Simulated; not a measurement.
# Charge state +1 of Br_i (12-fold void) in K2PtBr4 (P4/mmm)

Wanted: the geometry of Br_i (12-fold void) at charge +1 in K2PtBr4 (P4/mmm), and the states that it brings. We take a cell of 28 host atoms with 1 Br put in.

Calculated with an electronic-structure code; plane-wave PAW DFT, PBEsol; relaxation and single points of a defect supercell at fixed charge in a uniform background.

**1. The structure**

The cell holds 29 atoms: 8 K, 4 Pt and 17 Br. Its edges and angles: a = 10.340 Å, b = 10.340 Å, c = 8.671 Å, α = 90.0°, β = 90.0°, γ = 90.0°. It derives from K2PtBr4 (space group P4/mmm). Nearest the centre at fractional (0.500, 0.000, 0.250): Br29 at 0.00 Å, Br12 at 3.49 Å, Br23 at 3.49 Å, Br9 at 3.49 Å, Br26 at 3.49 Å, Br28 at 3.49 Å, Br14 at 3.49 Å, Br8 at 3.49 Å. The cell carries charge +1.

As a file:

```xyz
29
Lattice="7.3117 7.3117 0.0000 -7.3117 7.3117 0.0000 0.0000 0.0000 8.6707" Properties=species:S:1:pos:R:3 pbc="T T T"
K     0.0000    3.6558    2.1677
K     0.0000   10.9675    2.1677
K    -3.6558    7.3117    2.1677
K     3.6558    7.3117    2.1677
Pt    0.0000    0.0000    0.0000
Pt    0.0000    7.3117    0.0000
Br   -1.7199    5.5918    0.0000
Br    5.5918    5.5918    0.0000
Br    1.7199    1.7199    0.0000
Br    1.7199    9.0316    0.0000
Br   -1.7199    1.7199    0.0000
Br   -1.7199    9.0316    0.0000
Br   -5.5918    5.5918    0.0000
Br    1.7199    5.5918    0.0000
K     0.0000    3.6558    6.5030
K     0.0000   10.9675    6.5030
K    -3.6558    7.3117    6.5030
K     3.6558    7.3117    6.5030
Pt    0.0000    0.0000    4.3354
Pt    0.0000    7.3117    4.3354
Br   -1.7199    5.5918    4.3354
Br    5.5918    5.5918    4.3354
Br    1.7199    1.7199    4.3354
Br    1.7199    9.0316    4.3354
Br   -1.7199    1.7199    4.3354
Br   -1.7199    9.0316    4.3354
Br   -5.5918    5.5918    4.3354
Br    1.7199    5.5918    4.3354
Br    3.6558    3.6558    2.1677
```

Screening for the image-charge correction: ε∞ = (3.38, 3.38, 2.68), ε0 = (6.48, 6.48, 4.79), computed on the host (DFPT, PBEsol).

The cell's shortest repeat is 8.7 Å.

**2. Geometry, PBEsol**

Random displacements of about 0.03 Å break the site symmetry at the start, so that the relaxation can reach a distorted minimum if there is one. Forces are taken at one point at (¼, ¼, ¼). The cell holds 1 electron fewer than the neutral one, with a uniform background that keeps it neutral on the whole.

A first try with fixed occupations did not converge (60 cycles in all, 45 s). This run has a Fermi–Dirac width of 0.01 eV.

Contents of qp1.relax_smeared/input.yaml:

```yaml
crystal:
  lattice:
    - [7.3116973, 7.3116973, 0.0]
    - [-7.3116973, 7.3116973, 0.0]
    - [0.0, 0.0, 4.33536309]
  atoms:
    - { symbol: K, position: [0.25, 0.25, 0.5] }
    - { symbol: K, position: [0.75, 0.75, 0.5] }
    - { symbol: K, position: [0.25, 0.75, 0.5] }
    - { symbol: K, position: [0.75, 0.25, 0.5] }
    - { symbol: Pt, position: [0.0, 0.0, 0.0] }
    - { symbol: Pt, position: [0.5, 0.5, 0.0] }
    - { symbol: Br, position: [0.26476828, 0.5, 0.0] }
    - { symbol: Br, position: [0.76476828, 0.0, 0.0] }
    - { symbol: Br, position: [0.23523172, 0.0, 0.0] }
    - { symbol: Br, position: [0.73523172, 0.5, 0.0] }
    - { symbol: Br, position: [0.0, 0.23523172, 0.0] }
    - { symbol: Br, position: [0.5, 0.73523172, 0.0] }
    - { symbol: Br, position: [0.0, 0.76476828, 0.0] }
    - { symbol: Br, position: [0.5, 0.26476828, 0.0] }
  supercell: [1, 1, 2]
  defects: [{ interstitial: { symbol: Br, position: [0.5, 0.0, 0.25] } }]
total_charge: 1
basis:
  ecutwfc: 420
  xc_grid: 2
hamiltonian:
  xc: pbesol
kpoints:
  mp_grid: { grid: [1, 1, 1], shift: [0.25, 0.25, 0.25] }
scf:
  occupations: { method: fermi_dirac, width: 0.01 }
  max_iter: 60
output:
  forces: true
  charged_corrections: { epsilon: [3.38, 3.38, 2.68], static_epsilon: [6.48, 6.48, 4.79] }
relax:
  f_tol: 0.01
  max_steps: 80
  random_displacement: { amplitude: 0.03, seed: 8080 }
checkpoint:
  write: "../qp1.relax_smeared.run"
  compress: false
  write_wavefunctions: true
  write_every: 100000
```

On the command line:

```console
dft run input.yaml --threads 2 --pin off --max-ram 3768MiB --backend cpu --events-out ev --progress --plain --runs-dir out
```

Numbers of over 12 decimals in the logs are rounded to 6 here.

Output:

```text
[... repeated set-up lines and file paths are left out, and long positions are rounded to six places ...]
Engine: dft, aarch64-unknown-linux-gnu
Pseudopotentials: kind: paw
Pseudopotential: K, paw, valence charge 9, recommended cutoff 420 eV (normal), K.paw
Pseudopotential: Pt, paw, valence charge 18, recommended cutoff 420 eV (normal), Pt.paw
Pseudopotential: Br, paw, valence charge 7, recommended cutoff 420 eV (normal), Br.paw
Functional definition: PBEsol
  exchange = pbesol_x
  correlation = pbesol_c
Crystal: 29 atoms, lattice volume = 927.090 Å³
Basis set: ecut = 420 eV, 18161 PW (Γ), exchange–correlation on 144×144×120 points (8 copies of the dense FFT grid, shifted against one another)
Bands: 160, of which v1, the nominal top of the filled ones, is band 131 counted from 1 (130 counted from 0)
Symmetry: 1 space group operations
k-points: 1
Non-local potential: K, projectors of the file, l = 0: 3, l = 1: 2, l = 2: 2
Non-local potential: Pt, projectors of the file, l = 0: 3, l = 1: 2, l = 2: 2, l = 3: 1
Non-local potential: Br, projectors of the file, l = 0: 2, l = 1: 2, l = 2: 2
PAW form: soft (Blöchl's): semilocal exchange-correlation on the pseudo side does not see the compensation charge
PAW frozen core: K, regenerated for the run's functional, and the local potential with it (the file was generated under x = pbe(κ = 0.804, μ = 0.219515), c = pbe(β = 0.066725))
PAW frozen core: Pt, regenerated for the run's functional, and the local potential with it (the file was generated under x = pbe(κ = 0.804, μ = 0.219515), c = pbe(β = 0.066725))
PAW frozen core: Br, regenerated for the run's functional, and the local potential with it (the file was generated under x = pbe(κ = 0.804, μ = 0.219515), c = pbe(β = 0.066725))
PAW one-centre angular grid: K, 110 points (default); XC on 64 Gauss nodes
PAW one-centre angular grid: Pt, 590 points (default); XC on 64 Gauss nodes
PAW one-centre angular grid: Br, 110 points (default); XC on 64 Gauss nodes
Initial density: superposition of atomic densities (neutral atoms scaled as one to the charged cell's electrons: chi_scale 0, normalization atom), corrected by the library's trained network
Initial wavefunctions: pseudopotential atomic-orbital guess
Functional: x = pbesol(κ = 0.804, μ = 0.123457), c = pbesol(β = 0.046)
SCF iter   1: F=—  HF=-108218.202441 eV  |F-HF|=—  |Δ(HF+E_count)|=         —  Δρ=1.63e-2  dr2=8.83e0  ethr=1.77e-3  ⟨swp⟩=7.0  Hψ=669  notcnv=0  defer=16
preconditioner: auto → LDOS  [insulator: Δε(μ)=0.023 eV  Ē_g=11.614 eV  σ=0.010 eV  W_gap=0.52  n_scr=162 (ndim 8)  ℏωp=17.8 eV  f_vac=0.099  D(μ)=73.23/eV (n_scr^D=834)  ε∞_Penn≈3.4  β→1.0]
SCF iter   2: F=—  HF=-108218.103674 eV  |F-HF|=—  |Δ(HF+E_count)|=   9.88e-2  Δρ=2.17e-2  dr2=8.40e0  ethr=1.77e-3  ⟨swp⟩=2.0  Hψ=280  notcnv=0  defer=24
SCF iter   3: F=—  HF=-108217.494994 eV  |F-HF|=—  |Δ(HF+E_count)|=   6.09e-1  Δρ=1.51e-2  dr2=3.13e0  ethr=1.77e-3  ⟨swp⟩=2.0  Hψ=230  notcnv=0  defer=24
SCF iter   4: F=—  HF=-108217.542377 eV  |F-HF|=—  |Δ(HF+E_count)|=   4.74e-2  Δρ=1.13e-2  dr2=3.12e0  ethr=1.19e-3  ⟨swp⟩=2.0  Hψ=188  notcnv=0  defer=24
SCF iter   5: F=—  HF=-108217.411537 eV  |F-HF|=—  |Δ(HF+E_count)|=   1.31e-1  Δρ=7.57e-3  dr2=1.04e0  ethr=1.19e-3  ⟨swp⟩=1.0  Hψ=136  notcnv=0  defer=24
SCF iter   6: F=—  HF=-108217.385604 eV  |F-HF|=—  |Δ(HF+E_count)|=   2.59e-2  Δρ=6.11e-3  dr2=7.88e-1  ethr=3.96e-4  ⟨swp⟩=1.0  Hψ=136  notcnv=0  defer=24
SCF iter   7: F=—  HF=-108217.411659 eV  |F-HF|=—  |Δ(HF+E_count)|=   2.61e-2  Δρ=9.38e-3  dr2=1.75e0  ethr=3.01e-4  ⟨swp⟩=2.0  Hψ=152  notcnv=0  defer=24
SCF iter   8: F=—  HF=-108217.484241 eV  |F-HF|=—  |Δ(HF+E_count)|=   7.26e-2  Δρ=1.24e-2  dr2=3.91e0  ethr=3.01e-4  ⟨swp⟩=2.0  Hψ=185  notcnv=0  defer=24
SCF iter   9: F=—  HF=-108217.470255 eV  |F-HF|=—  |Δ(HF+E_count)|=   1.40e-2  Δρ=1.19e-2  dr2=3.68e0  ethr=3.01e-4  ⟨swp⟩=1.0  Hψ=136  notcnv=0  defer=24
SCF iter  10: F=—  HF=-108217.380931 eV  |F-HF|=—  |Δ(HF+E_count)|=   8.93e-2  Δρ=9.38e-3  dr2=1.83e0  ethr=3.01e-4  ⟨swp⟩=2.0  Hψ=137  notcnv=0  defer=24
SCF iter  11: F=—  HF=-108217.335490 eV  |F-HF|=—  |Δ(HF+E_count)|=   4.54e-2  Δρ=5.49e-3  dr2=5.43e-1  ethr=3.01e-4  ⟨swp⟩=1.0  Hψ=136  notcnv=0  defer=24
SCF iter  12: F=—  HF=-108217.338200 eV  |F-HF|=—  |Δ(HF+E_count)|=   2.71e-3  Δρ=6.25e-3  dr2=1.03e0  ethr=2.07e-4  ⟨swp⟩=1.0  Hψ=136  notcnv=0  defer=24
SCF iter  13: F=—  HF=-108217.326957 eV  |F-HF|=—  |Δ(HF+E_count)|=   1.12e-2  Δρ=3.78e-3  dr2=3.72e-1  ethr=2.07e-4  ⟨swp⟩=1.0  Hψ=136  notcnv=0  defer=24
SCF iter  14: F=—  HF=-108217.321921 eV  |F-HF|=—  |Δ(HF+E_count)|=   5.04e-3  Δρ=2.83e-3  dr2=1.39e-1  ethr=1.42e-4  ⟨swp⟩=1.0  Hψ=184  notcnv=0  defer=24
SCF iter  15: F=—  HF=-108217.321148 eV  |F-HF|=—  |Δ(HF+E_count)|=   7.73e-4  Δρ=2.71e-3  dr2=1.45e-1  ethr=5.30e-5  ⟨swp⟩=1.0  Hψ=136  notcnv=0  defer=24
SCF iter  16: F=—  HF=-108217.319302 eV  |F-HF|=—  |Δ(HF+E_count)|=   1.85e-3  Δρ=1.07e-3  dr2=2.23e-2  ethr=5.30e-5  ⟨swp⟩=1.0  Hψ=136  notcnv=0  defer=24
SCF iter  17: F=—  HF=-108217.318685 eV  |F-HF|=—  |Δ(HF+E_count)|=   6.17e-4  Δρ=7.92e-4  dr2=1.70e-2  ethr=8.50e-6  ⟨swp⟩=2.0  Hψ=137  notcnv=0  defer=24
SCF iter  18: F=—  HF=-108217.318674 eV  |F-HF|=—  |Δ(HF+E_count)|=   1.12e-5  Δρ=1.06e-3  dr2=2.96e-2  ethr=6.48e-6  ⟨swp⟩=2.0  Hψ=137  notcnv=0  defer=24
SCF iter  19: F=—  HF=-108217.318321 eV  |F-HF|=—  |Δ(HF+E_count)|=   3.54e-4  Δρ=1.89e-4  dr2=8.61e-4  ethr=6.48e-6  ⟨swp⟩=1.0  Hψ=136  notcnv=0  defer=24
SCF iter  20: F=—  HF=-108217.318689 eV  |F-HF|=—  |Δ(HF+E_count)|=   3.68e-4  Δρ=7.83e-5  dr2=1.10e-4  ethr=3.29e-7  ⟨swp⟩=2.0  Hψ=140  notcnv=0  defer=24
SCF iter  21: F=—  HF=-108217.318690 eV  |F-HF|=—  |Δ(HF+E_count)|=   6.43e-7  Δρ=3.87e-5  dr2=2.31e-5  ethr=4.18e-8  ⟨swp⟩=2.0  Hψ=138  notcnv=0  defer=24
SCF iter  22: F=—  HF=-108217.318695 eV  |F-HF|=—  |Δ(HF+E_count)|=   5.03e-6  Δρ=9.03e-5  dr2=1.44e-4  ethr=8.84e-9  ⟨swp⟩=2.0  Hψ=193  notcnv=0  defer=24  recentre
SCF iter  23: F=—  HF=-108217.318692 eV  |F-HF|=—  |Δ(HF+E_count)|=   2.64e-6  Δρ=4.47e-5  dr2=4.34e-5  ethr=8.84e-9  ⟨swp⟩=2.0  Hψ=138  notcnv=0  defer=24
SCF iter  24: F=—  HF=-108217.318691 eV  |F-HF|=—  |Δ(HF+E_count)|=   7.21e-7  Δρ=1.21e-5  dr2=3.49e-6  ethr=8.84e-9  ⟨swp⟩=1.0  Hψ=136  notcnv=0  defer=24
SCF iter  25: F=—  HF=-108217.318692 eV  |F-HF|=—  |Δ(HF+E_count)|=   3.32e-7  Δρ=1.39e-5  dr2=4.83e-6  ethr=9.54e-10  ⟨swp⟩=3.0  Hψ=386  notcnv=0
SCF iter  26: F=-108217.318692 eV  HF=-108217.318692 eV  |F-HF|=4.31e-8  |Δ(HF+E_count)|=   1.74e-8  Δρ=3.50e-6  dr2=1.76e-7  ethr=9.54e-10  ⟨swp⟩=2.0  Hψ=397  notcnv=0
[...]
SCF iter   4: F=—  HF=-108217.544879 eV  |F-HF|=—  |Δ(HF+E_count)|=   2.66e-5  Δρ=1.61e-4  dr2=6.87e-4  ethr=1.12e-6  ⟨swp⟩=1.0  Hψ=136  notcnv=0  defer=24
SCF iter   5: F=—  HF=-108217.544887 eV  |F-HF|=—  |Δ(HF+E_count)|=   7.68e-6  Δρ=9.69e-5  dr2=2.43e-4  ethr=2.62e-7  ⟨swp⟩=1.0  Hψ=136  notcnv=0  defer=24
SCF iter   6: F=—  HF=-108217.544888 eV  |F-HF|=—  |Δ(HF+E_count)|=   1.18e-6  Δρ=6.16e-5  dr2=9.27e-5  ethr=9.29e-8  ⟨swp⟩=2.0  Hψ=138  notcnv=0  defer=24
SCF iter   7: F=—  HF=-108217.545303 eV  |F-HF|=—  |Δ(HF+E_count)|=   4.15e-4  Δρ=4.14e-5  dr2=4.18e-5  ethr=3.54e-8  ⟨swp⟩=2.0  Hψ=137  notcnv=0  defer=24
SCF iter   8: F=—  HF=-108217.545302 eV  |F-HF|=—  |Δ(HF+E_count)|=   1.67e-6  Δρ=2.24e-5  dr2=1.12e-5  ethr=1.60e-8  ⟨swp⟩=2.0  Hψ=138  notcnv=0  defer=24
SCF iter   9: F=—  HF=-108217.545301 eV  |F-HF|=—  |Δ(HF+E_count)|=   1.82e-7  Δρ=1.29e-5  dr2=4.29e-6  ethr=4.27e-9  ⟨swp⟩=2.0  Hψ=139  notcnv=0  defer=24
SCF iter  10: F=—  HF=-108217.545301 eV  |F-HF|=—  |Δ(HF+E_count)|=   2.68e-7  Δρ=1.05e-5  dr2=3.04e-6  ethr=1.64e-9  ⟨swp⟩=2.0  Hψ=137  notcnv=0  defer=24
SCF iter  11: F=—  HF=-108217.545301 eV  |F-HF|=—  |Δ(HF+E_count)|=   2.04e-7  Δρ=1.02e-5  dr2=2.63e-6  ethr=1.16e-9  ⟨swp⟩=1.0  Hψ=136  notcnv=0  defer=24
SCF iter  12: F=—  HF=-108217.545301 eV  |F-HF|=—  |Δ(HF+E_count)|=   1.90e-7  Δρ=5.74e-6  dr2=7.30e-7  ethr=1.01e-9  ⟨swp⟩=1.0  Hψ=136  notcnv=0  defer=24
SCF iter  13: F=—  HF=-108217.545301 eV  |F-HF|=—  |Δ(HF+E_count)|=   7.59e-8  Δρ=3.55e-6  dr2=2.00e-7  ethr=2.79e-10  ⟨swp⟩=1.0  Hψ=136  notcnv=0  defer=24
SCF iter  14: F=—  HF=-108217.545301 eV  |F-HF|=—  |Δ(HF+E_count)|=   9.79e-9  Δρ=3.07e-6  dr2=1.03e-7  ethr=3.82e-11  ⟨swp⟩=4.0  Hψ=491  notcnv=0
SCF iter  15: F=-108217.545301 eV  HF=-108217.545301 eV  |F-HF|=4.39e-8  |Δ(HF+E_count)|=   1.46e-8  Δρ=1.71e-6  dr2=5.03e-8  ethr=3.82e-11  ⟨swp⟩=3.0  Hψ=428  notcnv=0
SCF 6 converged in 15 iterations: F = -108217.545301 eV  dr2 = 5.03e-8
relax step   6: F+E_penalty+E_count = -108217.54530065 eV  Δ(F+E_penalty+E_count) = -3.284e-4 eV  max|allowed force component| = 3.975e-3 eV/Å  Δτ_max = 0.0150 Å  (15 SCF iters, accepted)
NSCF: frozen V_eff on 1 k-points
the band table was solved once a step of the walk had ended and its energy, with any forces and stress, was formed, with the checks that follow a solve (789 applications of the Hamiltonian). They found nothing against the state; [...]
SCF converged after 15 iterations
Free energy (F): -108217.545301 eV
Harris-Foulkes:  -108217.545301 eV  (|F-HF|=4.39e-8)
Internal energy: -108217.518512 eV  (E = F + TS)
E sigma→0 (E₀):  -108217.531906 eV
Entropy (-TS):   -0.026789 eV (-0.924 meV/atom)
Fermi energy:    3.321515 eV
--- Per-component energies (eV) ---
  E_band       = -2943.206039
  E_kinetic    = 6841.788353
  E_local      = -24531.070307  (includes V_loc(G=0)·N_el)
  E_nonlocal   = 2121.006816
  E_hartree    = 9246.390080
  E_xc         = -6542.192611
  E_vxc        = -4267.580652  (∫ρ·V_xc dr)
  E_paw        = -80810.650277  (= ΣΔE_a)
  E_vpaw       = -1600.138724  (= ΣTr[D̂ρ^β])
  E_aug_tail   = 0.000675  (compensation charges beyond the density's cutoff)
  E_ewald      = -14546.370841
  E_core_change = 3.579602  (= ΣΔE_core)
  E_smearing   = -0.026789  (= −TS)
  E_closure    = 0.000000  (closes the sum)
  E_deformation_potential = 10.378970  (in the stress; not in F)
  Σ components = -108217.545301   (vs F -108217.545301, Δ=0.00e0)
--- Forces (eV/Å), atoms counted from 1 ---
  atom   1  K     -0.00028491    -0.00083766     0.00134856
  atom   2  K      0.00024218     0.00062338    -0.00215462
  atom   3  K     -0.00022457    -0.00095935     0.00194547
  atom   4  K      0.00037172     0.00028815    -0.00153043
  atom   5  Pt     0.00329708     0.00198966    -0.00149166
  atom   6  Pt    -0.00174538    -0.00068187     0.00171536
  atom   7  Br    -0.00022662    -0.00045920    -0.00017753
  atom   8  Br     0.00235203     0.00081956    -0.00219147
  atom   9  Br     0.00028019     0.00004637     0.00243928
  atom  10  Br    -0.00112504     0.00056288     0.00079193
  atom  11  Br     0.00089458     0.00097209    -0.00015038
  atom  12  Br     0.00050407    -0.00166220    -0.00049472
  atom  13  Br     0.00001454    -0.00072792     0.00050359
  atom  14  Br     0.00020909    -0.00256608     0.00047705
  atom  15  K     -0.00064428    -0.00074049    -0.00048179
  atom  16  K      0.00128779     0.00015215     0.00082754
  atom  17  K     -0.00080939     0.00008883    -0.00199357
  atom  18  K      0.00103808    -0.00054703     0.00171766
  atom  19  Pt    -0.00310059    -0.00128782     0.00002848
  atom  20  Pt     0.00129813     0.00082425    -0.00309795
  atom  21  Br     0.00156435    -0.00051029    -0.00139021
  atom  22  Br    -0.00001759    -0.00050182     0.00037695
  atom  23  Br    -0.00138425    -0.00092100     0.00183458
  atom  24  Br     0.00046056     0.00111048    -0.00047483
  atom  25  Br     0.00010401     0.00076674    -0.00020504
  atom  26  Br    -0.00321124     0.00397537     0.00072915
  atom  27  Br    -0.00042887    -0.00083211    -0.00087735
  atom  28  Br    -0.00125079     0.00147750     0.00328590
  atom  29  Br     0.00053609    -0.00046376    -0.00130591
  max |Σ_I F_I| component: 4.02e-6 eV/Å
--- Charged-cell corrections in eV (Makov–Payne, q = +1.000 e, ε = [6.480, 6.480, 4.790]) ---
  F (periodic)     = -108217.545301  (uncorrected; the corrections below are reported, never added to it)
  E_corr1          = +0.357492  (monopole, q²α_M/2ε̄L, of the cell on which ε is isotropic)
  F Makov-Payne    = -108217.187809  (F + E_corr1; no measured alignment; for a localised charge, not one spread in a band: unchecked)
  no potential alignment in this run, which stands beside a crystal: run the host's input off dft write-host-input, and read the two finished runs by dft place-levels (neither reads a slab, a wire or a sheet, whose cell leaves a vacuum)
--- Band table (eV) ---
  k-point 0: bands = ["-93.9897", "-93.9895", "-93.9871", "-93.9858", [... 152 left out ...] "10.2133", "10.2491", "10.3585", "10.4850"]
--- Relaxed structure (6 steps of the walk, 6 accepted, 0 SCFs on fresh bases) ---
  F+E_penalty+E_count = -108217.54530065 eV   max|allowed force component| = 3.975e-3 eV/Å
  atoms:
    - { symbol: K, position: [0.261988, 0.238135, 0.249628] }
    - { symbol: K, position: [0.737596, 0.762271, 0.250389] }
    - { symbol: K, position: [0.261939, 0.762635, 0.254499] }
    - { symbol: K, position: [0.737527, 0.238288, 0.245436] }
    - { symbol: Pt, position: [0.007316, 0.001934, -0.004632] }
    - { symbol: Pt, position: [0.501427, 0.508249, -0.004745] }
    - { symbol: Br, position: [0.266187, 0.505555, 0.005187] }
    - { symbol: Br, position: [0.775294, 0.001268, -0.020182] }
    - { symbol: Br, position: [0.239857, 0.001459, -0.015472] }
    - { symbol: Br, position: [0.736979, 0.506166, 0.004689] }
    - { symbol: Br, position: [0.005328, 0.237492, 0.004922] }
    - { symbol: Br, position: [0.500941, 0.740820, -0.014756] }
    - { symbol: Br, position: [0.004774, 0.766707, 0.005072] }
    - { symbol: Br, position: [0.500790, 0.276306, -0.021428] }
    - { symbol: K, position: [0.238494, 0.261561, 0.749964] }
    - { symbol: K, position: [0.760917, 0.739392, 0.750022] }
    - { symbol: K, position: [0.238231, 0.738626, 0.748558] }
    - { symbol: K, position: [0.761475, 0.261695, 0.751449] }
    - { symbol: Pt, position: [-0.007769, -0.001327, 0.504619] }
    - { symbol: Pt, position: [0.498143, 0.492207, 0.504730] }
    - { symbol: Br, position: [0.262590, 0.494389, 0.495092] }
    - { symbol: Br, position: [0.759665, -0.000812, 0.514822] }
    - { symbol: Br, position: [0.224204, -0.000641, 0.520853] }
    - { symbol: Br, position: [0.733385, 0.494923, 0.495121] }
    - { symbol: Br, position: [-0.005212, 0.233897, 0.494747] }
    - { symbol: Br, position: [0.498808, 0.724155, 0.521041] }
    - { symbol: Br, position: [-0.005790, 0.763111, 0.495259] }
    - { symbol: Br, position: [0.498602, 0.259653, 0.514797] }
    - { symbol: Br, position: [0.499533, 0.000480, 0.250086] }
```

Wall time 2.2 min (2 threads of Arm Neoverse V1, shared host); peak memory 1.1 GiB.

The steps of the relaxation:

```csv
step,energy less that of the first step (eV),largest force component (eV/Å)
1,0.0000,0.5846
2,-0.1503,0.1877
3,-0.2041,0.1585
4,-0.2257,0.0233
5,-0.2263,0.0168
6,-0.2266,0.0040
```

The atoms that moved most (Å, from the sites as typed, ahead of the random displacement, the mean shift of all atoms taken out):

```csv
atom,dx,dy,dz,length
Br14,-0.075,0.090,-0.186,0.219
Br26,0.076,-0.090,0.183,0.217
Br23,-0.072,-0.086,0.181,0.213
Br8,0.072,0.086,-0.175,0.208
K3,-0.001,0.179,0.039,0.183
K4,-0.002,-0.177,-0.040,0.182
K1,0.178,0.000,-0.003,0.178
K2,-0.177,-0.001,0.003,0.177
```

The relaxed structure:

```xyz
29
Lattice="7.3117 7.3117 0.0000 -7.3117 7.3117 0.0000 0.0000 0.0000 8.6707" Properties=species:S:1:pos:R:3 pbc="T T T"
K     0.1744    3.6567    2.1645
K    -0.1804   10.9666    2.1711
K    -3.6609    7.4914    2.2067
K     3.6503    7.1349    2.1281
Pt    0.0394    0.0676   -0.0402
Pt   -0.0499    7.3824   -0.0411
Br   -1.7502    5.6427    0.0450
Br    5.6594    5.6780   -0.1750
Br    1.7431    1.7644   -0.1342
Br    1.6876    9.0895    0.0407
Br   -1.6975    1.7754    0.0427
Br   -1.7539    9.0794   -0.1279
Br   -5.5710    5.6408    0.0440
Br    1.6414    5.6819   -0.1858
K    -0.1687    3.6562    6.5027
K     0.1574   10.9698    6.5032
K    -3.6587    7.1425    6.4905
K     3.6542    7.4811    6.5156
Pt   -0.0471   -0.0665    4.3754
Pt    0.0434    7.2411    4.3764
Br   -1.6948    5.5348    4.2928
Br    5.5604    5.5485    4.4639
Br    1.6440    1.6346    4.5162
Br    1.7436    8.9810    4.2931
Br   -1.7483    1.6721    4.2898
Br   -1.6477    8.9419    4.5178
Br   -5.6220    5.5373    4.2943
Br    1.7471    5.5441    4.4637
Br    3.6489    3.6559    2.1684
```

The largest force component ends at 0.0040 eV/Å, within the tolerance of 0.01 eV/Å. The energy fell by 0.23 eV, counted from the randomly displaced start.

Neighbours of Br29 at the end:

| atom | distance (Å) |
| --- | --- |
| K1 | 3.475 |
| K3 | 3.476 |
| K4 | 3.479 |
| K2 | 3.482 |
| Br28 | 3.528 |
| Br12 | 3.533 |
| Br22 | 3.536 |
| Br9 | 3.537 |

[end of part 1 of 2]

[Logs are printed without paths, hosts, clocks, repeated set-up lines and the standing remarks that a program may print on its own settings, such as how far it seeks lower states.]

[Hosts, paths, dates, database ids (printed as entryN), source tags and the programs' standing remarks are cut or masked in the printed files.]

[A defect's name tells the site on which it was built; relaxed atoms can leave that site.]

[For some hosts the program warned that the k-mesh of the response run may be too coarse for force constants and the static dielectric constant; such warnings are not shown here.]
